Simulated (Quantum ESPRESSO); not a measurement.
# Core-hole calculation of the Y L₃ edge in YN (Fm-3m), part 3 of 3

Aim: the near-edge shape at the Y L₃ edge of YN (Fm-3m), and what the core hole does to it.

Quantum ESPRESSO 7.5; X-ray absorption near-edge structure, plane-wave PAW PBE, one-electron final states by a Lanczos continued fraction.

So far. Step 3 (Spectrum without a core hole, Y atom 1): Main maxima below 30 eV (height): 7.2 eV (2.48), 14.4 eV (0.74), 20.2 eV (0.64) and 27.0 eV (0.65). At an L edge the dipole rule selects empty d (and weakly s) states on the absorber, and the strong line at the onset measures the empty part of its d band. Step 7 (Spectrum with XCH, Y atom 1): Main maxima below 30 eV (height): 3.9 eV (3.32), 13.0 eV (0.58), 18.4 eV (0.54) and 25.4 eV (0.57). 

## 9. Supercell with XCH, Y atom 1

Level of this step: plane-wave PAW DFT, PBE, scalar-relativistic, self-consistent field (Quantum ESPRESSO).

A smaller cell brings the holes closer; here they are 3.4 Å apart.

Changed against the first core-hole run: supercell atoms from 12 to 4.

scf.in

```
&control
   calculation='scf', prefix='x', pseudo_dir='../pp', outdir='tmp', tprnfor=.true.
/
&system
   ibrav=0, nat=4, ntyp=3, nbnd=21
   ecutwfc=44, ecutrho=360
   occupations='smearing', smearing='mv', degauss=0.015
/
&electrons
   conv_thr=4.0e-08, electron_maxstep=120
   mixing_beta=0.5
/
ATOMIC_SPECIES
Y0 1.0 Y.pbe-spn-kjpaw-2pch.UPF
Y 1.0 Y.pbe-spn-kjpaw.UPF
N 1.0 N.pbe-n-kjpaw.UPF
CELL_PARAMETERS angstrom
  0.00000000 -2.43850000 -2.43850000
  0.00000000 -2.43850000 2.43850000
  -4.87700000 0.00000000 0.00000000
ATOMIC_POSITIONS crystal
Y0   0.00000000 0.00000000 0.00000000
Y    0.50000000 0.50000000 0.50000000
N    0.00000000 0.00000000 0.50000000
N    0.50000000 0.50000000 0.00000000
K_POINTS automatic
7 7 5 0 0 0
```

The run is started by

```
> OMP_NUM_THREADS=1 mpirun --oversubscribe --bind-to none -np 4 pw.x -nk 4 -in scf.in > scf.out
```

Log:

```text
     [... banner and references ...]
[banner, memory and clock lines left out]
using ibrav=0 with symmetry is DISCOURAGED, use correct ibrav instead

     G-vector sticks info

     bravais-lattice index     =            0
     lattice parameter (alat)  =       6.5168  a.u.
     unit-cell volume          =     391.4037 (a.u.)^3
     number of atoms/cell      =            4
     number of atomic types    =            3
[...]
convergence has been achieved in  13 iterations

     Forces acting on atoms (cartesian axes, Ry/au):

     atom    1 type  1   force =     0.00000000   -0.00000000    0.00000000
     atom    2 type  2   force =     0.00000000   -0.00000000    0.00000000
     atom    3 type  3   force =     0.00000000   -0.00000000    0.00000000
     atom    4 type  3   force =     0.00000000   -0.00000000    0.00000000

     Total force =     0.000000     Total SCF correction =     0.000000

     XML data file, charge density, pseudopotentials, collected wavefunctions
[key lines of the parts left out:]
!    total energy              =    -629.86766584 Ry
the Fermi energy is    13.8773 ev
```

It took 15 s on 4 MPI ranks of Arm Neoverse V1, shared host; peak memory 0.11 GiB.

## 10. Spectrum with XCH, Y atom 1

Changed against the first core-hole run: supercell atoms from 12 to 4.

xspectra.in

```
&input_xspectra
   calculation='xanes_dipole', edge='L3'
   prefix='x', outdir='tmp', xiabs=1, xe0=13.8773
   xonly_plot=.false., x_save_file='xanes.sav'
   xniter=3000, xcheck_conv=20, xerror=0.005
   xcoordcrys=.false., xepsilon(1)=1, xepsilon(2)=0, xepsilon(3)=0
/
&plot
   xnepoint=413, xemin=-10, xemax=45, terminator=.true., cut_occ_states=.true.
   xgamma=0.4
/
&pseudos
   filecore='../Y.wfc'
/
&cut_occ
   cut_desmooth=0.1, cut_stepl=0.05, cut_stepu=0.05, cut_ierror=1e-5
/
7 7 5 0 0 0
```

The run is started by

```
> OMP_NUM_THREADS=1 mpirun --oversubscribe --bind-to none -np 4 xspectra.x -nk 4 -in xspectra.in > xspectra.out
```

Log:

```text
     [... banner and references ...]
Reading input_file

     calculation: xanes_dipole

     xepsilon  [cartesian coordinates]:   1.000000   0.000000   0.000000

     xonly_plot: FALSE
        => complete calculation: Lanczos + spectrum plot

     filecore (core-wavefunction file): ../Y.wfc

     main plot parameters:
        cut_occ_states: TRUE
        gamma_mode:  constant
        -> using xgamma [eV]:  0.40
        xemin [eV]: -10.00
        xemax [eV]:  45.00
        xnepoint:  413
        xe0 [eV]:  13.877300 (energy zero read in input file)

[...]
Results of STEP 1 successfully written in x_save_file
     x_save_file name:
     ->  xanes.sav
     x_save_file version:  2

     ... End STEP 1 ...

     ... Begin STEP 2 ...

     The spectrum is calculated using the following parameters:
        xe0 [eV]:   13.8773
        the occupied states are elimintate from the spectrum
        xemin [eV]: -10.00
        xemax [eV]:  45.00
        xnepoint:  413
        constant broadening parameter [eV]:    0.400
        Core level energy [eV]:  -2080.
         (from electron binding energy of neutral atoms in X-ray data booklet)

     Cross-section successfully written in xanes.dat

     ... End STEP 2 ...

                                END JOB XSpectra
```

Run time: 2.5 min. Hardware: 4 MPI ranks; peak memory 0.09 GiB; 10 min of CPU time.

These settings depart from the first run's and aren't meant as converged.

The scaled spectrum changes by 19 % r.m.s. The highest intensity below 24 eV goes from 3.9 eV (3.32) to 2.5 eV (2.76).

| E (eV) | first run | this run |
| --- | --- | --- |
| -2.0 | 0.20 | 0.21 |
| -0.5 | 0.55 | 0.54 |
| 1.0 | 1.75 | 1.78 |
| 2.5 | 2.14 | 2.75 |
| 4.0 | 3.29 | 2.38 |
| 5.5 | 1.53 | 1.63 |
| 7.0 | 0.77 | 0.73 |
| 8.5 | 0.55 | 0.48 |
| 10.0 | 0.46 | 0.46 |
| 11.5 | 0.47 | 0.57 |
| 13.0 | 0.58 | 0.52 |
| 14.5 | 0.45 | 0.40 |
| 16.0 | 0.38 | 0.41 |
| 17.5 | 0.48 | 0.52 |
| 19.0 | 0.52 | 0.49 |
| 20.5 | 0.45 | 0.46 |
| 22.0 | 0.44 | 0.46 |
| 23.5 | 0.48 | 0.53 |
| 25.0 | 0.56 | 0.55 |
| 26.5 | 0.52 | 0.46 |
| 28.0 | 0.42 | 0.41 |
| 29.5 | 0.42 | 0.45 |
| 31.0 | 0.50 | 0.53 |

## 11. With and without the hole

Both curves are counted from their own zero, so only the shift of weight within the empty states shows.

| E (eV) | no hole | XCH |
| --- | --- | --- |
| -2.0 | 0.08 | 0.20 |
| -1.0 | 0.11 | 0.36 |
| 0.0 | 0.16 | 0.87 |
| 1.0 | 0.27 | 1.75 |
| 2.0 | 0.44 | 1.84 |
| 3.0 | 0.71 | 2.51 |
| 4.0 | 1.01 | 3.29 |
| 5.0 | 1.46 | 2.02 |
| 6.0 | 2.12 | 1.21 |
| 7.0 | 2.47 | 0.77 |
| 8.0 | 2.18 | 0.60 |
| 9.0 | 1.63 | 0.50 |
| 10.0 | 1.36 | 0.46 |
| 11.0 | 0.98 | 0.46 |
| 12.0 | 0.74 | 0.51 |
| 13.0 | 0.68 | 0.58 |
| 14.0 | 0.72 | 0.49 |
| 15.0 | 0.71 | 0.41 |
| 16.0 | 0.59 | 0.38 |
| 17.0 | 0.50 | 0.43 |
| 18.0 | 0.50 | 0.52 |
| 19.0 | 0.56 | 0.52 |
| 20.0 | 0.63 | 0.47 |
| 21.0 | 0.61 | 0.45 |
| 22.0 | 0.57 | 0.44 |
| 23.0 | 0.55 | 0.45 |
| 24.0 | 0.53 | 0.51 |
| 25.0 | 0.55 | 0.56 |
| 26.0 | 0.62 | 0.55 |
| 27.0 | 0.65 | 0.48 |
| 28.0 | 0.61 | 0.42 |
| 29.0 | 0.54 | 0.41 |
| 30.0 | 0.48 | 0.44 |
| 31.0 | 0.47 | 0.50 |
| 32.0 | 0.50 | 0.55 |

With each curve scaled to its own mean, the area from −2 to 6 eV with the hole is 13.4 against 5.2, and the centre of weight from −1 to 20 eV moves by -2.7 eV: the hole pulls the absorber's empty states down.

## 12. Runs not followed above

These runs aren't followed: redraws of a spectrum that repeat one shown, runs with a planted fault or a state judged unsound, or a program's part that gave no sound spectrum.

| program | step | status | elapsed |
| --- | --- | --- | --- |
| Quantum ESPRESSO | no core hole, redrawn | converged | 15 s |
| Quantum ESPRESSO | spectrum with XCH, redrawn | converged | 9.7 s |

## 13. Summary of results

```json
{
  "absorber and edge": "Y L₃, atom 1 of the ground-state input (counted from 1)",
  "surroundings": "6 N at 2.44 Å (octahedral, site symmetry m-3m)",
  "highest intensity below 24 eV": "3.9 eV above the zero, height 3.32"
}
```

**Reading.** The Y L₃ edge of atom 1, with 6 N at 2.44 Å (octahedral, site symmetry m-3m), has its highest intensity of the first 24 eV at 3.9 eV above the zero, 3.3 times the mean level of the first 20 eV (Lorentzian half width 0.75 eV up to 4 eV, rising linearly to 1.75 eV at 25 eV (not a setting of the program: the run's 0.4 eV curve was folded afterwards with a further Lorentzian)). With each curve scaled to its own mean, the area from −2 to 6 eV with the hole is 13.4 against 5.2, and the centre of weight from −1 to 20 eV moves by -2.7 eV: the hole pulls the absorber's empty states down. A cell with holes 3.4 Å apart changes the curve by 19 % r.m.s. (18 % after the best shift). 2 further runs of this session are left out of this account as redundant. Only the L₃ part is meant: spin–orbit coupling of the core level isn't computed and the L₂ copy isn't added. The holes are only 6.0 Å apart, so the shape is probably not converged with cell size; no larger cell was run here. The structure is a published determination, not relaxed.

[Banner, clock and machine lines of the logs are left out without a mark of their own.]

[Logs are printed without paths, hosts, clocks, repeated set-up lines and the standing remarks that a program may print on its own settings, such as how far it seeks lower states.]

[Hosts, paths, dates, database ids (printed as entryN), source tags and the programs' standing remarks are cut or masked in the printed files.]

[Lists of maxima count a maximum above −3 eV only where it reaches 4 % of the highest in the window and stands out from its surroundings by 2 % of it (1.5 % where it reaches 55 %); shoulders and weaker maxima are passed over, and of the rest the first, up to two pre-edge ones and the few strongest are named.]
